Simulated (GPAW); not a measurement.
Consider CuI (Cmcm).

```xyz
4
Lattice="3.7332 -3.7111 0.0000 3.7332 3.7111 0.0000 0.0000 0.0000 4.3070" Properties=species:S:1:pos:R:3 pbc="T T T"
I     3.7332    2.0043    1.0767
I     3.7332   -2.0043    3.2302
Cu    3.7332   -0.5905    1.0767
Cu    3.7332    0.5905    3.2302
```

Absorber: atom 3, with 2 Cu at 2.46 Å, 2 I at 2.58 Å and 1 I at 2.59 Å (5-fold, site symmetry m2m). Method: GPAW, LDA, full core hole (charged cell), 8-atom cell with 6.8 Å between holes, 3×3×3 k points, dipole transitions, Gaussian full width 1.55 eV up to 4 eV, rising linearly to 3.5 eV at 25 eV.

**Question.** What does the Cu K edge look like?

Main maxima up to 30 eV above the zero (height): 3.8 eV (1.33), 7.2 eV (1.13), 10.4 eV (1.16), 16.6 eV (1.02), 22.6 eV (1.08) and 29.8 eV (1.02). A K edge sees empty p states on the absorber. The total-energy difference plus the lowest empty eigenvalue puts the zero at 8991.98 eV. One term is added: -29.79 eV, since the hole is spin-paired here and a spin-polarised one costs that much less in the free atom (computed apart). The photon energy is then 8962.19 eV. The tabulated edge of the element is 8979 eV. The functional and the charged cell's background leave an error in such absolute values: in the free atom LDA prices this hole 18.3 eV below PBE (computed apart), and PBE is itself good to a few eV.

The Cu K spectrum (energy from the lowest empty level; intensity scaled to a mean of 1 over the first 20 eV; polarised curves are means over the symmetry-equivalent atoms):

```tsv
E (eV)	isotropic	ε ∥ x	ε ∥ y	ε ∥ z
-2.0	0.00	0.00	0.00	0.00
-1.5	0.00	0.00	0.00	0.00
-1.0	0.00	0.00	0.00	0.00
-0.5	0.01	0.02	0.00	0.00
0.0	0.04	0.09	0.02	0.02
0.5	0.18	0.39	0.07	0.08
1.0	0.49	1.09	0.15	0.23
1.5	0.91	2.04	0.27	0.43
2.0	1.21	2.63	0.43	0.57
2.5	1.26	2.46	0.62	0.70
3.0	1.25	1.91	0.89	0.96
3.5	1.31	1.39	1.22	1.32
4.0	1.32	1.01	1.48	1.47
4.5	1.18	0.78	1.53	1.22
5.0	0.99	0.66	1.40	0.90
5.5	0.90	0.64	1.30	0.76
6.0	0.93	0.68	1.35	0.76
6.5	1.03	0.82	1.46	0.82
7.0	1.12	0.97	1.47	0.91
7.5	1.12	1.03	1.33	0.98
8.0	1.05	1.01	1.14	1.02
8.5	1.01	0.97	1.01	1.03
9.0	1.01	0.97	0.98	1.09
9.5	1.08	0.99	1.03	1.21
10.0	1.14	0.99	1.10	1.34
10.5	1.16	0.99	1.11	1.38
11.0	1.13	1.01	1.06	1.31
11.5	1.06	1.04	0.95	1.19
12.0	0.99	1.03	0.87	1.06
12.5	0.95	0.99	0.86	1.00
13.0	0.95	0.94	0.92	0.99
13.5	0.97	0.89	0.99	1.01
14.0	0.98	0.86	1.05	1.02
14.5	0.98	0.85	1.08	1.02
15.0	0.99	0.88	1.09	1.00
15.5	1.00	0.93	1.08	0.99
16.0	1.02	1.00	1.07	0.98
16.5	1.02	1.07	1.04	0.96
17.0	1.02	1.11	1.00	0.95
17.5	1.00	1.12	0.94	0.95
18.0	0.97	1.09	0.88	0.95
18.5	0.93	1.02	0.82	0.95
19.0	0.88	0.93	0.77	0.95
19.5	0.84	0.85	0.74	0.93
20.0	0.83	0.81	0.74	0.93
20.5	0.85	0.82	0.78	0.96
21.0	0.90	0.87	0.83	1.01
21.5	0.97	0.95	0.91	1.07
22.0	1.04	1.02	0.98	1.12
22.5	1.07	1.07	1.02	1.14
23.0	1.07	1.07	1.03	1.10
23.5	1.02	1.04	1.00	1.03
24.0	0.95	0.98	0.95	0.94
24.5	0.87	0.90	0.88	0.85
25.0	0.81	0.82	0.82	0.78
25.5	0.76	0.76	0.77	0.74
26.0	0.74	0.73	0.75	0.74
26.5	0.75	0.72	0.76	0.77
27.0	0.78	0.74	0.79	0.81
27.5	0.83	0.79	0.84	0.87
28.0	0.89	0.86	0.90	0.92
28.5	0.95	0.93	0.96	0.95
29.0	0.99	0.99	1.01	0.97
29.5	1.01	1.03	1.04	0.97
30.0	1.01	1.05	1.04	0.95
30.5	0.99	1.04	1.00	0.91
31.0	0.95	1.02	0.94	0.87
31.5	0.90	0.99	0.87	0.83
32.0	0.86	0.96	0.81	0.81
```

The script folds with a Gaussian, whereas the core hole's own line is a Lorentzian, so the onset is too steep and the first peak too high. The mesh is coarse (0.40 Å⁻¹ between points), so small maxima may be mesh ripples. Lifetime broadening is put in by hand, and intensities beyond about 20 eV depend on it and on the partial waves. The structure is a computed Materials Project entry and may be a hypothetical form.

What the underlying runs cost (GPAW, LDA, CuI, cutoff 430 eV), all on 4 MPI ranks of Arm Neoverse V2, shared host:

| run | atoms | k-mesh | spectrum's k-mesh | empty bands | core hole | wall time |
| --- | --- | --- | --- | --- | --- | --- |
| SCF | 4 | 5×5×6 | – | – | – | 17 s |
| core-level spectrum | 8 | 3×3×3 | 3×3×3 | 145 | FCH | 91 s |

[Banner, clock and machine lines of the logs are left out without a mark of their own.]

[Logs are printed without paths, hosts, clocks, repeated set-up lines and the standing remarks that a program may print on its own settings, such as how far it seeks lower states.]

[Hosts, paths, dates, database ids (printed as entryN), source tags and the programs' standing remarks are cut or masked in the printed files.]

[Lists of maxima count a maximum above −3 eV only where it reaches 4 % of the highest in the window and stands out from its surroundings by 2 % of it (1.5 % where it reaches 55 %); shoulders and weaker maxima are passed over, and of the rest the first, up to two pre-edge ones and the few strongest are named.]
